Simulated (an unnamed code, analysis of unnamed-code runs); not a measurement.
**Charge state 0 of Mg_B in BP (F-43m)**

Aim: the structure, spin and electronic states of Mg_B in BP (F-43m) with charge 0. The model is a cell of 64 host atoms with 1 B taken out and 1 Mg put in.

Program: the unnamed code. Level of theory: plane-wave PAW DFT, r2SCAN; relaxation and single points of a defect supercell. Results are calculated unless marked as measured.

### 1. Set-up

The cell holds 64 atoms: 31 B, 32 P and 1 Mg. Cell: a = 9.073 Å, b = 9.073 Å, c = 9.073 Å, α = 90.0°, β = 90.0°, γ = 90.0°. It derives from BP (space group F-43m). Nearest the centre at fractional (0.500, 0.500, 0.500): Mg57 at 0.00 Å, P8 at 1.96 Å, P46 at 1.96 Å, P31 at 1.96 Å, P53 at 1.96 Å, B58 at 3.21 Å, B60 at 3.21 Å, B59 at 3.21 Å.

Known beforehand: the electronic dielectric constant, 9.30, and the static one, 9.45, computed on the host (DFPT, PBEsol, on the LDA cell), and a cell off the functional's own equilibrium shifts the ionic part.

The cell's shortest repeat is 9.1 Å.

The total moment is held at 1 μB.

### 2. Relaxing the atoms, r2SCAN

Random displacements of about 0.05 Å break the site symmetry at the start, so that the relaxation can reach a distorted minimum if there is one. Forces are taken at the zone centre alone. The electron count is odd, so at least one spin is unpaired; this run locks the moment at 1 μB.

Contents of q0_M1.relax_smeared/input.yaml:

```yaml
crystal:
  lattice:
    - [9.07280782, 0.0, 0.0]
    - [0.0, 0.0, -9.07280782]
    - [0.0, 9.07280782, 0.0]
  atoms:
    - { symbol: B, position: [0.0, 0.0, 0.0] }
    - { symbol: B, position: [0.0, 0.25, 0.25] }
    - { symbol: B, position: [0.25, 0.0, 0.25] }
    - { symbol: B, position: [0.25, 0.25, 0.0] }
    - { symbol: P, position: [0.125, 0.125, 0.375] }
    - { symbol: P, position: [0.125, 0.375, 0.125] }
    - { symbol: P, position: [0.375, 0.125, 0.125] }
    - { symbol: P, position: [0.375, 0.375, 0.375] }
    - { symbol: B, position: [0.0, 0.0, 0.5] }
    - { symbol: B, position: [0.0, 0.25, 0.75] }
    - { symbol: B, position: [0.25, 0.0, 0.75] }
    - { symbol: B, position: [0.25, 0.25, 0.5] }
    - { symbol: P, position: [0.125, 0.125, 0.875] }
    - { symbol: P, position: [0.125, 0.375, 0.625] }
    - { symbol: P, position: [0.375, 0.125, 0.625] }
    - { symbol: P, position: [0.375, 0.375, 0.875] }
    - { symbol: B, position: [0.0, 0.5, 0.0] }
    - { symbol: B, position: [0.0, 0.75, 0.25] }
    - { symbol: B, position: [0.25, 0.5, 0.25] }
    - { symbol: B, position: [0.25, 0.75, 0.0] }
    - { symbol: P, position: [0.125, 0.625, 0.375] }
    - { symbol: P, position: [0.125, 0.875, 0.125] }
    - { symbol: P, position: [0.375, 0.625, 0.125] }
    - { symbol: P, position: [0.375, 0.875, 0.375] }
    - { symbol: B, position: [0.0, 0.5, 0.5] }
    - { symbol: B, position: [0.0, 0.75, 0.75] }
    - { symbol: B, position: [0.25, 0.5, 0.75] }
    - { symbol: B, position: [0.25, 0.75, 0.5] }
    - { symbol: P, position: [0.125, 0.625, 0.875] }
    - { symbol: P, position: [0.125, 0.875, 0.625] }
    - { symbol: P, position: [0.375, 0.625, 0.625] }
    - { symbol: P, position: [0.375, 0.875, 0.875] }
    - { symbol: B, position: [0.5, 0.0, 0.0] }
    - { symbol: B, position: [0.5, 0.25, 0.25] }
    - { symbol: B, position: [0.75, 0.0, 0.25] }
    - { symbol: B, position: [0.75, 0.25, 0.0] }
    - { symbol: P, position: [0.625, 0.125, 0.375] }
    - { symbol: P, position: [0.625, 0.375, 0.125] }
    - { symbol: P, position: [0.875, 0.125, 0.125] }
    - { symbol: P, position: [0.875, 0.375, 0.375] }
    - { symbol: B, position: [0.5, 0.0, 0.5] }
    - { symbol: B, position: [0.5, 0.25, 0.75] }
    - { symbol: B, position: [0.75, 0.0, 0.75] }
    - { symbol: B, position: [0.75, 0.25, 0.5] }
    - { symbol: P, position: [0.625, 0.125, 0.875] }
    - { symbol: P, position: [0.625, 0.375, 0.625] }
    - { symbol: P, position: [0.875, 0.125, 0.625] }
    - { symbol: P, position: [0.875, 0.375, 0.875] }
    - { symbol: B, position: [0.5, 0.5, 0.0] }
    - { symbol: B, position: [0.5, 0.75, 0.25] }
    - { symbol: B, position: [0.75, 0.5, 0.25] }
    - { symbol: B, position: [0.75, 0.75, 0.0] }
    - { symbol: P, position: [0.625, 0.625, 0.375] }
    - { symbol: P, position: [0.625, 0.875, 0.125] }
    - { symbol: P, position: [0.875, 0.625, 0.125] }
    - { symbol: P, position: [0.875, 0.875, 0.375] }
    - { symbol: Mg, position: [0.5, 0.5, 0.5] }
    - { symbol: B, position: [0.5, 0.75, 0.75] }
    - { symbol: B, position: [0.75, 0.5, 0.75] }
    - { symbol: B, position: [0.75, 0.75, 0.5] }
    - { symbol: P, position: [0.625, 0.625, 0.875] }
    - { symbol: P, position: [0.625, 0.875, 0.625] }
    - { symbol: P, position: [0.875, 0.625, 0.625] }
    - { symbol: P, position: [0.875, 0.875, 0.875] }
  host:
    repeats: [2, 2, 2]
    atoms:
      - { symbol: B, position: [0.0, 0.0, 0.0] }
      - { symbol: B, position: [0.0, 0.5, 0.5] }
      # ... 6 more atoms of the perfect host
basis:
  ecutwfc: 500
  xc_grid: 2
hamiltonian:
  xc: r2scan
kpoints:
  mp_grid: { grid: [1, 1, 1] }
magnetization:
  spin_polarized: true
  initial_magnetization: 1
  spin_locking: { lock_magnetization: hard }
scf:
  occupations: { method: fermi_dirac, width: 0.01 }
  max_iter: 60
output:
  forces: true
  charged_corrections:
    epsilon: 9.3
    static_epsilon: 9.45
    defect_position: [0.5, 0.5, 0.5]
relax:
  f_tol: 0.01
  max_steps: 80
  random_displacement: { amplitude: 0.05, seed: 5681 }
checkpoint:
  write: "../q0_M1.relax_smeared.run"
  compress: false
  write_wavefunctions: true
  write_every: 100000
```

Run with:

```bash
$ dft run input.yaml --threads 4 --pin off --max-ram 7536MiB --backend cpu --events-out ev --progress --plain --runs-dir out
```

Numbers of over 12 decimals in the logs are rounded to 6 here.

Output:

```text
[... repeated set-up lines and file paths are left out, and long positions are rounded to six places ...]
Warning: This run holds its total moment fixed (magnetization.spin_locking.lock_magnetization: hard) and mixes its density by anderson or broyden (scf.mixing.algorithm, typed or taken by auto). [...]
Engine: dft, aarch64-unknown-linux-gnu
Pseudopotentials: kind: paw
Pseudopotential: B, paw, valence charge 3, recommended cutoff 500 eV (meta_gga), B.paw
Pseudopotential: P, paw, valence charge 5, recommended cutoff 500 eV (meta_gga), P.paw
Pseudopotential: Mg, paw, valence charge 10, recommended cutoff 500 eV (meta_gga), Mg.paw
Functional definition: r2SCAN
  parameter k0 = 0.174
  parameter k1 = 0.065
  parameter a1 = 4.9479
  exchange = r2scan_x(k0 = k0, k1 = k1, a1 = a1)
  correlation = r2scan_c
Crystal: 64 atoms, lattice volume = 746.836 Å³
Basis set: ecut = 500 eV, 18949 PW (Γ), exchange–correlation on 144×144×144 points (8 copies of the dense FFT grid, shifted against one another)
Bands: 196, of which v1, the nominal top of the filled ones, is band 132 counted from 1 (131 counted from 0)
Symmetry: 1 space group operations
k-points: 1
Non-local potential: B, projectors of the file, l = 0: 2, l = 1: 2, l = 2: 1
Non-local potential: P, projectors of the file, l = 0: 2, l = 1: 2, l = 2: 2
Non-local potential: Mg, projectors of the file, l = 0: 3, l = 1: 2, l = 2: 1
PAW form: soft (Blöchl's): semilocal exchange-correlation on the pseudo side does not see the compensation charge
PAW frozen core: B, regenerated for the run's functional (the file was generated under x = pbe(κ = 0.804, μ = 0.219515), c = pbe(β = 0.066725))
PAW frozen core: P, regenerated for the run's functional (the file was generated under x = pbe(κ = 0.804, μ = 0.219515), c = pbe(β = 0.066725))
PAW frozen core: Mg, regenerated for the run's functional (the file was generated under x = pbe(κ = 0.804, μ = 0.219515), c = pbe(β = 0.066725))
PAW one-centre angular grid: B, 302 points (default); XC on 160 Gauss nodes
PAW one-centre angular grid: P, 302 points (default); XC on 160 Gauss nodes
PAW one-centre angular grid: Mg, 302 points (default); XC on 224 Gauss nodes
Initial density: superposition of atomic densities (chi_scale 0.1, normalization cell, long waves kept (reshape's long-wave potential 0.18 eV rms))
Starting moments: Σ|m| = 1 μB on 64 of 64 sites
Initial wavefunctions: pseudopotential atomic-orbital guess
Functional: x = r2scan, c = r2scan; τ floored in thin density (d = 2e-4 eV/Å³)
SCF iter   1: F=—  HF=-31100.403296 eV  |F-HF|=—  |Δ(HF+E_count)|=         —  Δρ=4.44e-2 (↑4.44e-2 ↓4.35e-2)  dr2=6.62e1  dr2_τ=1.65e0  dr2_m=4.75e-3  M=1.000 μB ∫|m|=1.003 μB  β_m=1.20  ethr=3.10e-3  ⟨swp⟩=8.0  Hψ=2026  notcnv=0  defer=48
preconditioner: auto → Kerker (q_TF=auto, 2.293 Å⁻¹)  [metal: Δε(μ)=0.013 eV  Ē_g=11.532 eV  σ=0.010 eV  W_gap=0.32  n_scr=146 (ndim 8)  ℏωp=21.7 eV  f_vac=0.000  D(μ)=45.00/eV (n_scr^D=460)]
spin=Collinear: Kerker preconditioning applied to the charge; magnetization (m = ρ↑ − ρ↓) channel mixes plain (no charge-response kernel on spin).
SCF iter   2: F=—  HF=-31092.603212 eV  |F-HF|=—  |Δ(HF+E_count)|=    7.80e0  Δρ=3.23e-2 (↑3.23e-2 ↓3.21e-2)  dr2=3.67e1  dr2_τ=5.25e-2  dr2_m=8.33e-4  M=1.000 μB ∫|m|=1.129 μB  β_m=1.20  ethr=3.10e-3  ⟨swp⟩=3.0  Hψ=728  notcnv=0  defer=116  κ⁻¹=1.0e0(r=1)
SCF iter   3: F=—  HF=-31086.358142 eV  |F-HF|=—  |Δ(HF+E_count)|=    6.25e0  Δρ=1.02e-2 (↑9.99e-3 ↓1.02e-2)  dr2=4.03e0  dr2_τ=1.21e-2  dr2_m=1.55e-3  M=1.000 μB ∫|m|=1.320 μB  β_m=1.20  ethr=3.10e-3  ⟨swp⟩=5.0  Hψ=572  notcnv=0  defer=116  κ⁻¹=5.9e-2(r=2)
SCF iter   4: F=—  HF=-31086.188921 eV  |F-HF|=—  |Δ(HF+E_count)|=   1.69e-1  Δρ=5.25e-3 (↑5.25e-3 ↓5.22e-3)  dr2=9.05e-1  dr2_τ=5.05e-3  dr2_m=3.07e-4  M=1.000 μB ∫|m|=1.241 μB  β_m=1.20  ethr=1.53e-3  ⟨swp⟩=3.0  Hψ=676  notcnv=0  defer=116  κ⁻¹=8.2e-3(r=3)
SCF iter   5: F=—  HF=-31086.141081 eV  |F-HF|=—  |Δ(HF+E_count)|=   4.78e-2  Δρ=1.74e-3 (↑1.74e-3 ↓1.70e-3)  dr2=9.90e-2  dr2_τ=5.62e-4  dr2_m=3.92e-4  M=1.000 μB ∫|m|=1.136 μB  β_m=1.20  ethr=3.44e-4  ⟨swp⟩=4.0  Hψ=559  notcnv=0  defer=116  κ⁻¹=7.7e-4(r=4)
SCF iter   6: F=—  HF=-31086.151993 eV  |F-HF|=—  |Δ(HF+E_count)|=   1.09e-2  Δρ=1.04e-3 (↑1.04e-3 ↓1.01e-3)  dr2=1.73e-2  dr2_τ=3.98e-4  dr2_m=1.46e-4  M=1.000 μB ∫|m|=1.163 μB  β_m=1.20  ethr=3.76e-5  ⟨swp⟩=3.5  Hψ=507  notcnv=0  defer=116  κ⁻¹=1.2e-4(r=5)
SCF iter   7: F=—  HF=-31086.157631 eV  |F-HF|=—  |Δ(HF+E_count)|=   5.64e-3  Δρ=4.44e-4 (↑3.74e-4 ↓4.44e-4)  dr2=3.52e-3  dr2_τ=7.40e-5  dr2_m=1.18e-4  M=1.000 μB ∫|m|=1.164 μB  β_m=1.20  ethr=6.58e-6  ⟨swp⟩=4.0  Hψ=477  notcnv=0  defer=116  κ⁻¹=5.9e-5(r=6)
SCF iter   8: F=—  HF=-31086.158702 eV  |F-HF|=—  |Δ(HF+E_count)|=   1.07e-3  Δρ=3.34e-4 (↑2.20e-4 ↓3.34e-4)  dr2=2.44e-3  dr2_τ=2.25e-5  dr2_m=4.73e-5  M=1.000 μB ∫|m|=1.164 μB  β_m=1.20  ethr=1.34e-6  ⟨swp⟩=2.0  Hψ=479  notcnv=0  defer=116  κ⁻¹=6.2e-6(r=7)
SCF iter   9: F=—  HF=-31086.159044 eV  |F-HF|=—  |Δ(HF+E_count)|=   3.42e-4  Δρ=2.37e-4 (↑2.00e-4 ↓2.37e-4)  dr2=1.29e-3  dr2_τ=8.40e-6  dr2_m=7.01e-6  M=1.000 μB ∫|m|=1.168 μB  β_m=1.20  ethr=9.27e-7  ⟨swp⟩=2.5  Hψ=634  notcnv=0  defer=116  κ⁻¹=4.1e-6(r=8)
SCF iter  10: F=—  HF=-31086.158973 eV  |F-HF|=—  |Δ(HF+E_count)|=   7.08e-5  Δρ=1.82e-4 (↑7.21e-5 ↓1.82e-4)  dr2=3.87e-4  dr2_τ=4.73e-6  dr2_m=8.58e-5  M=1.000 μB ∫|m|=1.171 μB  β_m=1.20  ethr=4.90e-7  ⟨swp⟩=2.5  Hψ=540  notcnv=0  defer=116  κ⁻¹=1.4e-6(r=8)
SCF iter  11: F=—  HF=-31086.159152 eV  |F-HF|=—  |Δ(HF+E_count)|=   1.78e-4  Δρ=1.47e-4 (↑4.11e-5 ↓1.47e-4)  dr2=2.71e-4  dr2_τ=2.47e-6  dr2_m=4.49e-5  M=1.000 μB ∫|m|=1.169 μB  β_m=1.20  ethr=1.47e-7  ⟨swp⟩=2.0  Hψ=518  notcnv=0  defer=116  κ⁻¹=5.7e-6(r=8)
SCF iter  12: F=—  HF=-31086.159223 eV  |F-HF|=—  |Δ(HF+E_count)|=   7.16e-5  Δρ=8.55e-5 (↑3.06e-5 ↓8.55e-5)  dr2=1.02e-4  dr2_τ=7.98e-7  dr2_m=1.35e-5  M=1.000 μB ∫|m|=1.169 μB  β_m=1.20  ethr=1.03e-7  ⟨swp⟩=2.5  Hψ=539  notcnv=0  defer=116  κ⁻¹=5.8e-6(r=8)
SCF iter  13: F=—  HF=-31086.159244 eV  |F-HF|=—  |Δ(HF+E_count)|=   2.09e-5  Δρ=1.44e-5 (↑1.44e-5 ↓1.19e-5)  dr2=2.72e-6  dr2_τ=5.30e-8  dr2_m=4.94e-7  M=1.000 μB ∫|m|=1.169 μB  β_m=1.20  ethr=3.90e-8  ⟨swp⟩=2.5  Hψ=575  notcnv=0  defer=116  κ⁻¹=1.1e-5(r=8)
SCF iter  14: F=—  HF=-31086.159247 eV  |F-HF|=—  |Δ(HF+E_count)|=   2.51e-6  Δρ=7.43e-6 (↑6.47e-6 ↓7.43e-6)  dr2=1.02e-6  dr2_τ=2.43e-8  dr2_m=9.75e-8  M=1.000 μB ∫|m|=1.168 μB  β_m=1.20  ethr=9.51e-10  ⟨swp⟩=5.0  Hψ=1175  notcnv=0  κ⁻¹=4.1e-5(r=8)
[...]
relax step   2: F+E_penalty+E_count = -31091.51382547 eV  Δ(F+E_penalty+E_count) = -5.355e0 eV  max|allowed force component| = 2.317e0 eV/Å  Δτ_max = 0.1949 Å  (11 SCF iters, dr2 threshold 1.00e-4 eV, accepted)
relax step   3: F+E_penalty+E_count = -31092.82066841 eV  Δ(F+E_penalty+E_count) = -1.307e0 eV  max|allowed force component| = 5.321e-1 eV/Å  Δτ_max = 0.2000 Å  (10 SCF iters, dr2 threshold 1.00e-4 eV, accepted)
relax step   4: F+E_penalty+E_count = -31092.94101181 eV  Δ(F+E_penalty+E_count) = -1.203e-1 eV  max|allowed force component| = 2.950e-1 eV/Å  Δτ_max = 0.0902 Å  (11 SCF iters, dr2 threshold 1.77e-5 eV, accepted)
relax step   5: F+E_penalty+E_count = -31092.84528639 eV  Δ(F+E_penalty+E_count) = +9.573e-2 eV  max|allowed force component| = 7.084e-1 eV/Å  Δτ_max = 0.0714 Å  (9 SCF iters, dr2 threshold 5.44e-6 eV, rejected (line search))
relax step   6: F+E_penalty+E_count = -31092.97016317 eV  Δ(F+E_penalty+E_count) = -2.915e-2 eV  max|allowed force component| = 5.376e-2 eV/Å  Δτ_max = 0.0216 Å  (12 SCF iters, accepted)
relax step   7: F+E_penalty+E_count = -31092.97189590 eV  Δ(F+E_penalty+E_count) = -1.733e-3 eV  max|allowed force component| = 4.110e-2 eV/Å  Δτ_max = 0.0064 Å  (9 SCF iters, dr2 threshold 1.81e-7 eV, accepted)
relax step   8: F+E_penalty+E_count = -31092.97315554 eV  Δ(F+E_penalty+E_count) = -1.260e-3 eV  max|allowed force component| = 3.196e-2 eV/Å  Δτ_max = 0.0084 Å  (10 SCF iters, dr2 threshold 1.06e-7 eV, accepted)
relax step   9: F+E_penalty+E_count = -31092.97351594 eV  Δ(F+E_penalty+E_count) = -3.604e-4 eV  max|allowed force component| = 8.441e-3 eV/Å  Δτ_max = 0.0034 Å  (7 SCF iters, dr2 threshold 5.97e-7 eV, accepted)
iter 1 solved again at ethr=2.07e-11 eV; its pass at ethr=3.10e-3 eV (dr2=5.45e-8 eV) is discarded
SCF iter   1: F=—  HF=-31092.973516 eV  |F-HF|=—  |Δ(HF+E_count)|=         —  Δρ=1.52e-6 (↑1.52e-6 ↓1.51e-6)  dr2=5.44e-8  dr2_τ=4.86e-10  dr2_m=5.05e-10  M=1.000 μB ∫|m|=1.203 μB  β_m=1.20  ethr=2.07e-11  ⟨swp⟩=1.5  Hψ=1093  notcnv=0  defer=112
SCF iter   2: F=-31092.973516 eV  HF=-31092.973516 eV  |F-HF|=7.20e-9  |Δ(HF+E_count)|=   7.01e-9  Δρ=1.13e-6 (↑1.13e-6 ↓1.12e-6)  dr2=2.97e-8  dr2_τ=2.50e-10  dr2_m=5.49e-11  M=1.000 μB ∫|m|=1.203 μB  ethr=2.07e-11  ⟨swp⟩=2.0  Hψ=837  notcnv=0
SCF 10 converged in 2 iterations: F = -31092.973516 eV  dr2 = 2.97e-8
relax step  10: F+E_penalty+E_count = -31092.97351595 eV  Δ(F+E_penalty+E_count) = -6.843e-9 eV  max|allowed force component| = 8.441e-3 eV/Å  Δτ_max = 0.0000 Å  (2 SCF iters, accepted)
NSCF: frozen V_eff on 1 k-points
the band table was solved once a step of the walk had ended and its energy, with any forces and stress, was formed, with the checks that follow a solve (2204 applications of the Hamiltonian). They found nothing against the state; [...]
iter 1 solved again at ethr=1.13e-11 eV; its pass at ethr=3.10e-3 eV (dr2=2.97e-8 eV) is discarded
SCF iter   1: F=—  HF=-31092.973516 eV  |F-HF|=—  |Δ(HF+E_count)|=         —  Δρ=1.13e-6 (↑1.13e-6 ↓1.12e-6)  dr2=2.97e-8  dr2_τ=2.50e-10  dr2_m=5.53e-11  M=1.000 μB ∫|m|=1.203 μB  β_m=1.20  ethr=1.13e-11  ⟨swp⟩=1.0  Hψ=1092  notcnv=0
SCF iter   2: F=-31092.973516 eV  HF=-31092.973516 eV  |F-HF|=5.71e-9  |Δ(HF+E_count)|=   4.32e-9  Δρ=8.57e-7 (↑8.57e-7 ↓8.51e-7)  dr2=1.68e-8  dr2_τ=1.35e-10  dr2_m=1.36e-11  M=1.000 μB ∫|m|=1.203 μB  ethr=1.13e-11  ⟨swp⟩=3.0  Hψ=673  notcnv=0
SCF 11 converged in 2 iterations: F = -31092.973516 eV  dr2 = 1.68e-8
NSCF: frozen V_eff on 1 k-points
the band table was solved once a step of the walk had ended and its energy, with any forces and stress, was formed, with the checks that follow a solve (1458 applications of the Hamiltonian). They found nothing against the state; [...]
SCF converged after 2 iterations
Stability not checked: this state was not tested for a lower state beside it, because the mixer in use, unlike msr1, does not test its closes by its own steps (another_mixer; see scf.mixing.algorithm and scf.lower_state_search)
Magnetization: 1.0000 μB (132.0000 up, 131.0000 down)
Absolute magnetization: 1.2063 μB (∫|ρ↑−ρ↓|, with the PAW one-centre terms)
Spin contamination: 0.0022 ħ² per cell (⟨S²⟩ above its minimum at these occupations)
Per-site moments (μB) at R_I (Å): [(0.00803225, 0.810451), (0.00626786, 0.808400), (0.00627171, 0.808383), [... 61 left out ...]
Free energy (F): -31092.973516 eV
Harris-Foulkes:  -31092.973516 eV  (|F-HF|=5.71e-9)
Internal energy: -31092.973486 eV  (E = F + TS)
E sigma→0 (E₀):  -31092.973501 eV
Entropy (-TS):   -0.000030 eV (-0.000 meV/atom)
Fermi energy:    9.787060 (↑ 10.264540, ↓ 9.786706) eV
--- Per-component energies (eV) ---
  E_band       = 324.497009
  E_kinetic    = 3964.762457
  E_local      = -3873.281888  (includes V_loc(G=0)·N_el)
  E_nonlocal   = 1500.577794
  E_hartree    = 1212.904122
  E_xc         = -2923.016188
  E_vxc        = -3474.896247  (∫ρ·V_xc dr)
  E_paw        = -21202.884364  (= ΣΔE_a)
  E_vpaw       = -377.478468  (= ΣTr[D̂ρ^β])
  E_aug_tail   = -0.000034  (compensation charges beyond the density's cutoff)
  E_vtau       = 159.005108  (kinetic-family band-sum trace: ∫τ·v_τ [+ j·A + Jᵃ·Aᵃ] dr)
  E_ewald      = -9768.530524
  E_core_change = -3.504861  (= ΣΔE_core)
  E_smearing   = -0.000030  (= −TS)
  E_closure    = -0.000000  (closes the sum)
  Σ components = -31092.973516   (vs F -31092.973516, Δ=0.00e0)
--- Forces (eV/Å), atoms counted from 1 ---
  atom   1  B      0.00104106    -0.00207445    -0.00236088
  atom   2  B      0.00087393    -0.00227608    -0.00164120
  [... 5 atoms left out ...]
  atom   8  P     -0.00161731     0.00581680     0.00152106
  [... 3 atoms left out ...]
  atom  12  B      0.00241519    -0.00847374    -0.00132361
  [... 6 atoms left out ...]
  atom  19  B      0.00425675     0.00155380     0.00109997
  [... 7 atoms left out ...]
  atom  27  B      0.00183974     0.00001368    -0.00059065
  [... 3 atoms left out ...]
  atom  31  P     -0.00570679     0.00262331    -0.00182714
  [... 10 atoms left out ...]
  atom  42  B      0.00288908     0.00013548    -0.00262622
  [... 1 atom left out ...]
  atom  44  B      0.00005350    -0.00230246    -0.00135089
  [... 1 atom left out ...]
  atom  46  P     -0.00100416     0.00148441     0.00683613
  [... 6 atoms left out ...]
  atom  53  P     -0.00338785    -0.00097538     0.00295945
  [... 3 atoms left out ...]
  atom  57  Mg     0.00843128    -0.00231685    -0.00711652
  [... 7 atoms left out ...]
  max |Σ_I F_I| component: 1.48e-3 eV/Å
--- Band table (eV) ---
  k-point 0 ↑: bands = ["-67.6025", "-32.7539", "-32.7127", "-32.7126", [... 188 left out ...] "16.2937", "16.3513", "16.3516", "16.3911"]
  k-point 0 ↓: bands = ["-67.5952", "-32.7307", "-32.7067", "-32.7066", [... 188 left out ...] "16.3459", "16.3745", "16.3749", "16.4166"]
--- Relaxed structure (10 steps of the walk, 9 accepted, 0 SCFs on fresh bases) ---
  F+E_penalty+E_count = -31092.97351595 eV   max|allowed force component| = 8.441e-3 eV/Å
  atoms:
    - { symbol: B, position: [-0.000208, 0.000212, -0.000498] }
    - { symbol: B, position: [-0.000420, 0.250359, 0.249426] }
    [... 5 atoms left out ...]
    - { symbol: P, position: [0.355598, 0.356024, 0.353812] }
    [... 3 atoms left out ...]
    - { symbol: B, position: [0.244884, 0.245314, 0.499542] }
    [... 6 atoms left out ...]
    - { symbol: B, position: [0.244164, 0.499068, 0.244528] }
    [... 7 atoms left out ...]
    - { symbol: B, position: [0.244898, 0.500304, 0.754406] }
    [... 3 atoms left out ...]
    - { symbol: P, position: [0.355903, 0.645561, 0.643399] }
    [... 10 atoms left out ...]
    - { symbol: B, position: [0.499857, 0.245335, 0.754401] }
    [... 1 atom left out ...]
    - { symbol: B, position: [0.754708, 0.244679, 0.500740] }
    [... 1 atom left out ...]
    - { symbol: P, position: [0.645140, 0.356344, 0.643403] }
    [... 6 atoms left out ...]
    - { symbol: P, position: [0.647123, 0.647544, 0.352224] }
    [... 3 atoms left out ...]
    - { symbol: Mg, position: [0.499897, 0.500341, 0.498860] }
    [... 7 atoms left out ...]
```

Run time: 3.2 min. Hardware: 4 threads of Arm Neoverse V1, shared host; peak memory 1.6 GiB.

Step by step:

```tsv
step	energy less that of the first step (eV)	largest force component (eV/Å)
1	0.0000	6.7637
2	-5.3546	2.3173
3	-6.6614	0.5321
4	-6.7818	0.2950
5	-6.6860	0.7084
6	-6.8109	0.0538
7	-6.8126	0.0411
8	-6.8139	0.0320
9	-6.8143	0.0084
10	-6.8143	0.0084
```

Relaxation step 5 was tried and not accepted.

The atoms that moved most (Å, from the sites as typed, ahead of the random displacement, the mean shift of all atoms taken out):

```tsv
atom	dx	dy	dz	length
P53	0.202	-0.201	-0.202	0.349
P8	-0.175	-0.187	0.175	0.310
P31	-0.172	0.173	-0.184	0.305
P46	0.184	0.173	0.172	0.305
B19	-0.052	-0.044	0.011	0.069
B34	-0.011	-0.044	0.052	0.069
B28	-0.051	0.012	-0.044	0.069
B44	0.044	0.012	0.051	0.068
```

The largest force component ends at 0.0084 eV/Å, within the tolerance of 0.01 eV/Å. The energy fell by 6.81 eV, counted from the randomly displaced start.

Neighbours of Mg57 at the end:

```tsv
atom	distance (Å)
P8	2.272
P31	2.272
P46	2.272
P53	2.310
B50	3.251
B51	3.251
B60	3.254
B12	3.272
B34	3.272
B19	3.272
B28	3.275
B44	3.275
B27	3.275
B42	3.275
B58	3.278
B59	3.278
```

(Continued in part 2 of 2.)

[Logs are printed without paths, hosts, clocks, repeated set-up lines and the standing remarks that a program may print on its own settings, such as how far it seeks lower states.]

[Hosts, paths, dates, database ids (printed as entryN), source tags and the programs' standing remarks are cut or masked in the printed files.]

[A defect's name tells the site on which it was built; relaxed atoms can leave that site.]

[For some hosts the program warned that the k-mesh of the response run may be too coarse for force constants and the static dielectric constant; such warnings are not shown here.]
